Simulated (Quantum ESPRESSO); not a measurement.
## Strain and the band edges of ScF3

Aim: how do the band edges of ScF3 move and split under small strains? The cell was relaxed beforehand at this level; its volume lies 3.1 % under that of the starting entry.

Main program and level: Quantum ESPRESSO 7.5; DFT LDA, scalar-relativistic, plane waves, PseudoDojo norm-conserving pseudopotentials.

## 1. Starting point

The structure is cubic, space group Pm-3m (No. 221). Conventional cell: a = 3.970 Å, b = 3.970 Å, c = 3.970 Å, α = 90.00°, β = 90.00°, γ = 90.00°. Sc has 6 F at 1.99 Å nearest. F has 2 Sc at 1.99 Å nearest. Farther neighbours and most contacts between anions are not listed.

## 2. Ground state

The self-consistent density of the unstrained cell, on which its band runs build.

File scf.in:

```
&CONTROL
  calculation = 'scf'
  prefix      = 'x'
  outdir      = './tmp'
  pseudo_dir  = './pseudo'
  tprnfor     = .true.
  tstress     = .true.
/
&SYSTEM
  ibrav       = 0
  nat         = 4
  ntyp        = 2
  ecutwfc     = 84.0
  occupations = 'fixed'
  nbnd        = 18
/
&ELECTRONS
  conv_thr         = 1.0d-12
  mixing_beta      = 0.7
  electron_maxstep = 100
/
ATOMIC_SPECIES
 Sc     44.9559  Sc.upf
 F      18.9984  F.upf
CELL_PARAMETERS angstrom
     3.970288020    0.000000000    0.000000000
     0.000000000    3.970288020    0.000000000
     0.000000000    0.000000000    3.970288020
ATOMIC_POSITIONS crystal
 Sc     0.000000000   0.000000000   0.000000000
 F      0.500000000   0.000000000   0.000000000
 F      0.000000000   0.500000000   0.000000000
 F      0.000000000   0.000000000   0.500000000
K_POINTS automatic
 6 6 6 0 0 0
```

The run is started by

```sh
$ OMP_NUM_THREADS=1 mpirun -n 4 pw.x -nk 4 -in scf.in > scf.out
```

Log:

```text
Program PWSCF v.7.5

     This program is part of the open-source Quantum ESPRESSO suite
     for quantum simulation of materials; please cite
         "P. Giannozzi et al., J. Phys.:Condens. Matter 21 395502 (2009);
         "P. Giannozzi et al., J. Phys.:Condens. Matter 29 465901 (2017);
         "P. Giannozzi et al., J. Chem. Phys. 152 154105 (2020);
     in publications or presentations arising from this work. More details at

     Message from routine setup:
[...]
Total force =     0.000000     Total SCF correction =     0.000000

     Computing stress (Cartesian axis) and pressure

          total   stress  (Ry/bohr**3)                   (kbar)     P=       -0.11
  -0.00000076   0.00000000   0.00000000           -0.11        0.00        0.00
   0.00000000  -0.00000076   0.00000000            0.00       -0.11        0.00
   0.00000000   0.00000000  -0.00000076            0.00        0.00       -0.11

     Writing all to output data dir ./tmp/x.save/ :
     XML data file, charge density, pseudopotentials, collected wavefunctions

   JOB DONE.
[key lines of the parts left out:]
!    total energy              =    -244.84584851 Ry
convergence has been achieved in  14 iterations
```

The job ended after 13 s (4 MPI ranks of Intel Xeon Platinum 8559C (Emerald Rapids), shared host; peak memory 0.1 GiB; 53 s of CPU time).

This step gave:

```yaml
free_energy: -3331.2975 eV
energy_per_atom: -832.8244 eV
volume_per_atom: 15.65 Å³
pressure: -0.01100 GPa
gap_on_the_ground_state_mesh: 6.397 eV
```

At this level the gap is 6.40 eV on the k-mesh of the self-consistent run, which can miss the band edges.

## 3. Effective masses

Central differences along 13 directions give the curvature at each extremum. Two step lengths are used, which the caption names.

File bands.in:

```
&CONTROL
  verbosity = 'high'
  calculation = 'bands'
  prefix      = 'x'
  outdir      = './tmp'
  pseudo_dir  = './pseudo'
/
&SYSTEM
  nbnd = 26
  ibrav       = 0
  nat         = 4
  ntyp        = 2
  ecutwfc     = 84.0
  occupations = 'fixed'
/
&ELECTRONS
  diago_full_acc = .true.
  diago_thr_init = 1.0d-9
  conv_thr         = 1.0d-12
  mixing_beta      = 0.7
  electron_maxstep = 100
/
ATOMIC_SPECIES
 Sc     44.9559  Sc.upf
 F      18.9984  F.upf
CELL_PARAMETERS angstrom
     3.970288020    0.000000000    0.000000000
     0.000000000    3.970288020    0.000000000
     0.000000000    0.000000000    3.970288020
ATOMIC_POSITIONS crystal
 Sc     0.000000000   0.000000000   0.000000000
 F      0.500000000   0.000000000   0.000000000
 F      0.000000000   0.500000000   0.000000000
 F      0.000000000   0.000000000   0.500000000
K_POINTS crystal
 159
   0.000000000  0.000000000  0.000000000 1
   0.005055128  0.000000000  0.000000000 1
   0.000000000  0.005055128  0.000000000 1
   0.000000000  0.000000000  0.005055128 1
   0.003574515  0.003574515  0.000000000 1
   0.003574515 -0.003574515  0.000000000 1
   0.003574515  0.000000000  0.003574515 1
   0.003574515  0.000000000 -0.003574515 1
      [... 151 more points cut here ...]
```

The run is started by

```sh
$ OMP_NUM_THREADS=1 mpirun -n 4 pw.x -nk 4 -in bands.in > bands.out
```

Log:

```text
[banner, memory and clock lines left out]
Program PWSCF v.7.5

     Atomic positions and unit cell read from directory:
     ./tmp/x.save/

     Message from routine setup:
     using ibrav=0 with symmetry is DISCOURAGED, use correct ibrav instead

     G-vector sticks info

     bravais-lattice index     =            0
     lattice parameter (alat)  =       7.5028  a.u.
     unit-cell volume          =     422.3404 (a.u.)^3
     number of atoms/cell      =            4
     number of atomic types    =            2
     number of electrons       =        32.00
[...]
k = 0.0051 0.0000 0.0000 (  5449 PWs)   bands (ev):

[...]
16.6954  16.6954

          k = 0.0000 0.0051 0.0000 (  5449 PWs)   bands (ev):

[...]
16.6954  16.6954

          k = 0.0000 0.0000 0.0051 (  5449 PWs)   bands (ev):

[...]
16.6954  16.6954

     [... levels at further points cut ...]
          k = 0.0109-0.0109-0.0109 (  5461 PWs)   bands (ev):

[...]
-2.1138  -2.1138  -0.9771  -0.9771  -0.9746  -0.9166  -0.9148  -0.9148
     6.0406   6.0408   6.0408   7.3830   7.9481   7.9481  15.6843  15.6843
    16.6658  16.7173

     XML data file, pseudopotentials, collected wavefunctions
```

Run time: 38 s. Hardware: 4 MPI ranks; peak memory 0.09 GiB; 2.6 min of CPU time.

Numbers from this step:

```
gap                             : 6.397 eV
least direct gap at the extrema : 6.952 eV
```

Principal masses from central differences at 0.008 and 0.03 1/Å; none where several bands meet, where no mass tensor could be fitted or where the gap at the point is too small for a parabola; 0.04 and 0.08 1/Å away from Γ, extrapolated to zero step, since the plane-wave count jumps with k. Band extrema:

| band | point | k1 | k2 | k3 | valleys in the zone | degeneracy | E - E_VBM (eV) | direct gap there (eV) | m1 (m_e) | m2 (m_e) | m3 (m_e) | DOS mass of one valley (m_e) | conductivity mass (m_e) | non-parabolicity (1/eV) |
| --- | --- | --- | --- | --- | --- | --- | --- | --- | --- | --- | --- | --- | --- | --- |
| conduction | Γ | 0 | 0 | 0 | 1 | 3 | 6.397 | 6.952 | - | - | - | - | - | - |
| valence | R | -0.5 | -0.5 | -0.5 | 1 | 3 | 0 | 8.15 | - | - | - | - | - | - |
| valence | Γ | 0 | 0 | 0 | 1 | 3 | -0.5543 | 6.952 | - | - | - | - | - | - |

The refined gap is 6.397 eV, within a few meV of the value on the ground-state mesh. The valence top is threefold here, which spin–orbit coupling would split.

## 4. Ground state of the strained cell: uniform, +1 %

Uniform scaling of the cell gives the volume potentials and the stiffness against it.

The cell differs from the one that the last finished run ended in (a 3.970 → 4.010 Å, b 3.970 → 4.010 Å, c 3.970 → 4.010 Å).

scf.in: that of step 2 with these lines changed.

```diff
@@ -17,3 +17,3 @@
 &ELECTRONS
-  conv_thr         = 1.0d-12
+  conv_thr         = 1.0d-10
   mixing_beta      = 0.7
@@ -25,5 +25,5 @@
 CELL_PARAMETERS angstrom
-     3.970288020    0.000000000    0.000000000
-     0.000000000    3.970288020    0.000000000
-     0.000000000    0.000000000    3.970288020
+     4.009990900    0.000000000    0.000000000
+     0.000000000    4.009990900    0.000000000
+     0.000000000    0.000000000    4.009990900
 ATOMIC_POSITIONS crystal
@@ -34,2 +34,2 @@
 K_POINTS automatic
- 6 6 6 0 0 0
+ 4 4 4 0 0 0
```

The run is started by

```sh
$ OMP_NUM_THREADS=1 mpirun -n 4 pw.x -nk 4 -in scf.in > scf.out
```

Log:

```text
[banner, memory and clock lines left out]
Program PWSCF v.7.5

     Message from routine setup:
     using ibrav=0 with symmetry is DISCOURAGED, use correct ibrav instead

     G-vector sticks info

     bravais-lattice index     =            0
     lattice parameter (alat)  =       7.5778  a.u.
     unit-cell volume          =     435.1378 (a.u.)^3
     number of atoms/cell      =            4
     number of atomic types    =            2
     number of electrons       =        32.00
[...]
atom    4 type  2   force =     0.00000000    0.00000000    0.00000000

     Total force =     0.000000     Total SCF correction =     0.000000

     Computing stress (Cartesian axis) and pressure

          total   stress  (Ry/bohr**3)                   (kbar)     P=      -29.88
  -0.00020309   0.00000000   0.00000000          -29.88        0.00        0.00
   0.00000000  -0.00020309   0.00000000            0.00      -29.88        0.00
   0.00000000   0.00000000  -0.00020309            0.00        0.00      -29.88

     XML data file, charge density, pseudopotentials, collected wavefunctions
[key lines of the parts left out:]
!    total energy              =    -244.84441339 Ry
convergence has been achieved in  13 iterations
```

The job ended after 8.5 s (4 MPI ranks; peak memory 0.22 GiB; 33 s of CPU time).

A gap read on the k-mesh alone can miss the band edges.

## 5. Strained cell: uniform, +1 %

The levels at the band extrema in this cell.

File bands.in:

```
&CONTROL
  verbosity = 'high'
  calculation = 'bands'
  prefix      = 'x'
  outdir      = './tmp'
  pseudo_dir  = './pseudo'
/
&SYSTEM
  nbnd = 25
  ibrav       = 0
  nat         = 4
  ntyp        = 2
  ecutwfc     = 84.0
  occupations = 'fixed'
/
&ELECTRONS
  diago_full_acc = .true.
  diago_thr_init = 1.0d-9
  conv_thr         = 1.0d-10
  mixing_beta      = 0.7
  electron_maxstep = 100
/
ATOMIC_SPECIES
 Sc     44.9559  Sc.upf
 F      18.9984  F.upf
CELL_PARAMETERS angstrom
     4.009990900    0.000000000    0.000000000
     0.000000000    4.009990900    0.000000000
     0.000000000    0.000000000    4.009990900
ATOMIC_POSITIONS crystal
 Sc     0.000000000   0.000000000   0.000000000
 F      0.500000000   0.000000000   0.000000000
 F      0.000000000   0.500000000   0.000000000
 F      0.000000000   0.000000000   0.500000000
K_POINTS crystal
 2
   0.000000000  0.000000000  0.000000000 1
   0.500000000  0.500000000  0.500000000 1
```

The run is started by

```sh
$ OMP_NUM_THREADS=1 mpirun -n 4 pw.x -nk 4 -in bands.in > bands.out
```

Log:

```text
[banner, memory and clock lines left out]
Program PWSCF v.7.5

     Atomic positions and unit cell read from directory:
     ./tmp/x.save/

     Message from routine setup:
     using ibrav=0 with symmetry is DISCOURAGED, use correct ibrav instead

     Message from routine divide_et_impera:
     suboptimal parallelization: some nodes have no k-points

     G-vector sticks info

     bravais-lattice index     =            0
     lattice parameter (alat)  =       7.5778  a.u.
     unit-cell volume          =     435.1378 (a.u.)^3
     number of atoms/cell      =            4
[...]
End of band structure calculation

          k = 0.0000 0.0000 0.0000 (  5695 PWs)   bands (ev):

   -45.9337 -24.9048 -24.9048 -24.9048 -20.1969 -19.9198 -19.9198  -2.3495
    -2.3495  -2.3495  -1.1800  -1.1800  -1.1800  -1.1420  -1.1420  -1.1420
     5.6527   5.6527   5.6527   7.0712   7.4285   7.4285  15.3329  15.3329
    16.2057

          k = 0.5000 0.5000 0.5000 (  5616 PWs)   bands (ev):

   -45.9186 -25.3255 -25.3255 -25.3255 -19.1013 -19.1013 -19.1013  -3.7513
    -3.6483  -3.6483  -2.8889  -2.8889  -2.8889  -0.5920  -0.5920  -0.5920
     7.3050   7.3050   7.3050  10.2383  10.2383  11.0592  14.3854  14.3854
    14.3854

     XML data file, pseudopotentials, collected wavefunctions
```

Elapsed: 2.1 s, on 4 MPI ranks; peak memory 0.22 GiB.

From the highest filled level of the list; bands 1 to 16 are filled. Levels at the listed points:

| k1 | k2 | k3 | band 14 (eV) | band 15 (eV) | band 16 (eV) | band 17 (eV) | band 18 (eV) | band 19 (eV) |
| --- | --- | --- | --- | --- | --- | --- | --- | --- |
| 0 | 0 | 0 | -0.55 | -0.55 | -0.55 | 6.245 | 6.245 | 6.245 |
| 0.5 | 0.5 | 0.5 | 0 | 0 | 0 | 7.897 | 7.897 | 7.897 |

## 6. Ground state of the strained cell: uniform, -1 %

The same strain reversed: the difference of the two runs gives the linear term.

The cell differs from the one that the last finished run ended in (a 4.010 → 3.931 Å, b 4.010 → 3.931 Å, c 4.010 → 3.931 Å).

scf.in: that of step 4 with these lines changed.

```diff
@@ -25,5 +25,5 @@
 CELL_PARAMETERS angstrom
-     4.009990900    0.000000000    0.000000000
-     0.000000000    4.009990900    0.000000000
-     0.000000000    0.000000000    4.009990900
+     3.930585140    0.000000000    0.000000000
+     0.000000000    3.930585140    0.000000000
+     0.000000000    0.000000000    3.930585140
 ATOMIC_POSITIONS crystal
```

The run is started by

```sh
$ OMP_NUM_THREADS=1 mpirun -n 4 pw.x -nk 4 -in scf.in > scf.out
```

Log:

```text
[banner, memory and clock lines left out]
Program PWSCF v.7.5

     Message from routine setup:
     using ibrav=0 with symmetry is DISCOURAGED, use correct ibrav instead

     G-vector sticks info

     bravais-lattice index     =            0
     lattice parameter (alat)  =       7.4277  a.u.
     unit-cell volume          =     409.7965 (a.u.)^3
     number of atoms/cell      =            4
     number of atomic types    =            2
     number of electrons       =        32.00
[...]
atom    4 type  2   force =     0.00000000    0.00000000    0.00000000

     Total force =     0.000000     Total SCF correction =     0.000000

     Computing stress (Cartesian axis) and pressure

          total   stress  (Ry/bohr**3)                   (kbar)     P=       34.41
   0.00023394   0.00000000   0.00000000           34.41        0.00        0.00
   0.00000000   0.00023394   0.00000000            0.00       34.41        0.00
   0.00000000   0.00000000   0.00023394            0.00        0.00       34.41

     XML data file, charge density, pseudopotentials, collected wavefunctions
[key lines of the parts left out:]
!    total energy              =    -244.84429807 Ry
convergence has been achieved in  12 iterations
```

Run time: 6.8 s. Hardware: 4 MPI ranks; peak memory 0.22 GiB; 27 s of CPU time.

The run ends at a pressure of 3.44 GPa.

## 7. Strained cell: uniform, -1 %

bands.in: that of step 5 with these lines changed.

```diff
@@ -26,5 +26,5 @@
 CELL_PARAMETERS angstrom
-     4.009990900    0.000000000    0.000000000
-     0.000000000    4.009990900    0.000000000
-     0.000000000    0.000000000    4.009990900
+     3.930585140    0.000000000    0.000000000
+     0.000000000    3.930585140    0.000000000
+     0.000000000    0.000000000    3.930585140
 ATOMIC_POSITIONS crystal
```

The run is started by

```sh
$ OMP_NUM_THREADS=1 mpirun -n 4 pw.x -nk 4 -in bands.in > bands.out
```

Log:

```text
[banner, memory and clock lines left out]
Program PWSCF v.7.5

     Atomic positions and unit cell read from directory:
     ./tmp/x.save/

     Message from routine setup:
     using ibrav=0 with symmetry is DISCOURAGED, use correct ibrav instead

     Message from routine divide_et_impera:
     suboptimal parallelization: some nodes have no k-points

     G-vector sticks info

     bravais-lattice index     =            0
     lattice parameter (alat)  =       7.4277  a.u.
     unit-cell volume          =     409.7965 (a.u.)^3
     number of atoms/cell      =            4
[...]
End of band structure calculation

          k = 0.0000 0.0000 0.0000 (  5377 PWs)   bands (ev):

   -45.0494 -24.0830 -24.0830 -24.0830 -19.8263 -19.5456 -19.5456  -1.8636
    -1.8636  -1.8636  -0.7602  -0.7602  -0.7602  -0.6689  -0.6689  -0.6689
     6.4317   6.4317   6.4317   7.6935   8.4766   8.4766  16.0842  16.0842
    17.2011

          k = 0.5000 0.5000 0.5000 (  5400 PWs)   bands (ev):

   -45.0280 -24.6550 -24.6550 -24.6550 -18.4640 -18.4640 -18.4640  -3.3327
    -3.3327  -3.3153  -2.6301  -2.6301  -2.6301  -0.1137  -0.1137  -0.1137
     8.2920   8.2920   8.2920  11.4972  11.4972  11.5647  15.3767  15.3767
    15.3767

     XML data file, pseudopotentials, collected wavefunctions
```

Run time: 2.2 s. Hardware: 4 MPI ranks; peak memory 0.22 GiB; 7.8 s of CPU time.

From the highest filled level of the list; bands 1 to 16 are filled. Levels at the listed points:

| k1 | k2 | k3 | band 14 (eV) | band 15 (eV) | band 16 (eV) | band 17 (eV) | band 18 (eV) | band 19 (eV) |
| --- | --- | --- | --- | --- | --- | --- | --- | --- |
| 0 | 0 | 0 | -0.5552 | -0.5552 | -0.5552 | 6.545 | 6.545 | 6.545 |
| 0.5 | 0.5 | 0.5 | 0 | 0 | 0 | 8.406 | 8.406 | 8.406 |

## 8. Ground state of the strained cell: along z, +1 %

A stretch along z lowers the symmetry: it can split degenerate edges and shift valleys on the z axis against those on x and y.

The cell differs from the one that the last finished run ended in (a 3.931 → 3.970 Å, b 3.931 → 3.970 Å, c 3.931 → 4.010 Å).

scf.in: that of step 6 with these lines changed.

```diff
@@ -25,5 +25,5 @@
 CELL_PARAMETERS angstrom
-     3.930585140    0.000000000    0.000000000
-     0.000000000    3.930585140    0.000000000
-     0.000000000    0.000000000    3.930585140
+     3.970288020    0.000000000    0.000000000
+     0.000000000    3.970288020    0.000000000
+     0.000000000    0.000000000    4.009990900
 ATOMIC_POSITIONS crystal
```

The run is started by

```sh
$ OMP_NUM_THREADS=1 mpirun -n 4 pw.x -nk 4 -in scf.in > scf.out
```

Log:

```text
[banner, memory and clock lines left out]
Program PWSCF v.7.5

     Message from routine setup:
     using ibrav=0 with symmetry is DISCOURAGED, use correct ibrav instead

     G-vector sticks info

     bravais-lattice index     =            0
     lattice parameter (alat)  =       7.5028  a.u.
     unit-cell volume          =     426.5638 (a.u.)^3
     number of atoms/cell      =            4
     number of atomic types    =            2
     number of electrons       =        32.00
[...]
atom    4 type  2   force =     0.00000000    0.00000000    0.00000000

     Total force =     0.000000     Total SCF correction =     0.000000

     Computing stress (Cartesian axis) and pressure

          total   stress  (Ry/bohr**3)                   (kbar)     P=      -10.20
  -0.00001297   0.00000000   0.00000000           -1.91        0.00        0.00
   0.00000000  -0.00001297   0.00000000            0.00       -1.91        0.00
   0.00000000   0.00000000  -0.00018213            0.00        0.00      -26.79

     XML data file, charge density, pseudopotentials, collected wavefunctions
[key lines of the parts left out:]
!    total energy              =    -244.84534952 Ry
convergence has been achieved in  14 iterations
```

The job ended after 13 s (4 MPI ranks; peak memory 0.22 GiB).

The run ends at a pressure of -1.02 GPa.

## 9. Strained cell: along z, +1 %

bands.in: that of step 7 with these lines changed.

```diff
@@ -26,5 +26,5 @@
 CELL_PARAMETERS angstrom
-     3.930585140    0.000000000    0.000000000
-     0.000000000    3.930585140    0.000000000
-     0.000000000    0.000000000    3.930585140
+     3.970288020    0.000000000    0.000000000
+     0.000000000    3.970288020    0.000000000
+     0.000000000    0.000000000    4.009990900
 ATOMIC_POSITIONS crystal
```

The run is started by

```sh
$ OMP_NUM_THREADS=1 mpirun -n 4 pw.x -nk 4 -in bands.in > bands.out
```

Log:

```text
[banner, memory and clock lines left out]
Program PWSCF v.7.5

     Atomic positions and unit cell read from directory:
     ./tmp/x.save/

     Message from routine setup:
     using ibrav=0 with symmetry is DISCOURAGED, use correct ibrav instead

     Message from routine divide_et_impera:
     suboptimal parallelization: some nodes have no k-points

     G-vector sticks info

     bravais-lattice index     =            0
     lattice parameter (alat)  =       7.5028  a.u.
     unit-cell volume          =     426.5638 (a.u.)^3
     number of atoms/cell      =            4
[...]
End of band structure calculation

          k = 0.0000 0.0000 0.0000 (  5507 PWs)   bands (ev):

   -45.6437 -24.6442 -24.6442 -24.6156 -20.0933 -19.8500 -19.7329  -2.1955
    -2.1948  -2.1948  -1.0894  -1.0562  -1.0562  -0.9909  -0.9525  -0.9525
     5.9046   5.9096   5.9096   7.2698   7.7420   7.8037  15.5524  15.6033
    16.4190

          k = 0.5000 0.5000 0.4950 (  5552 PWs)   bands (ev):

   -45.6266 -25.1318 -25.1318 -25.0426 -18.9143 -18.9143 -18.8678  -3.6489
    -3.6132  -3.4434  -2.8757  -2.7725  -2.7725  -0.4707  -0.4191  -0.4191
     7.6153   7.6153   7.6517  10.5813  10.7153  11.2245  14.7088  14.7088
    14.7545

     XML data file, pseudopotentials, collected wavefunctions
```

Wall time 2.3 s (4 MPI ranks); peak memory 0.22 GiB.

From the highest filled level of the list; bands 1 to 16 are filled. Levels at the listed points:

| k1 | k2 | k3 | band 14 (eV) | band 15 (eV) | band 16 (eV) | band 17 (eV) | band 18 (eV) | band 19 (eV) |
| --- | --- | --- | --- | --- | --- | --- | --- | --- |
| 0 | 0 | 0 | -0.5718 | -0.5334 | -0.5334 | 6.324 | 6.329 | 6.329 |
| 0.5 | 0.5 | 0.5 | -0.0516 | 0 | 0 | 8.034 | 8.034 | 8.071 |

[end of part 1 of 2]

[Launcher and loader lines and one remark on files are left out of these logs.]

[Logs are printed without paths, hosts, clocks, repeated set-up lines and the standing remarks that a program may print on its own settings, such as how far it seeks lower states.]

[Hosts, paths, dates, database ids (printed as entryN), source tags and the programs' standing remarks are cut or masked in the printed files.]
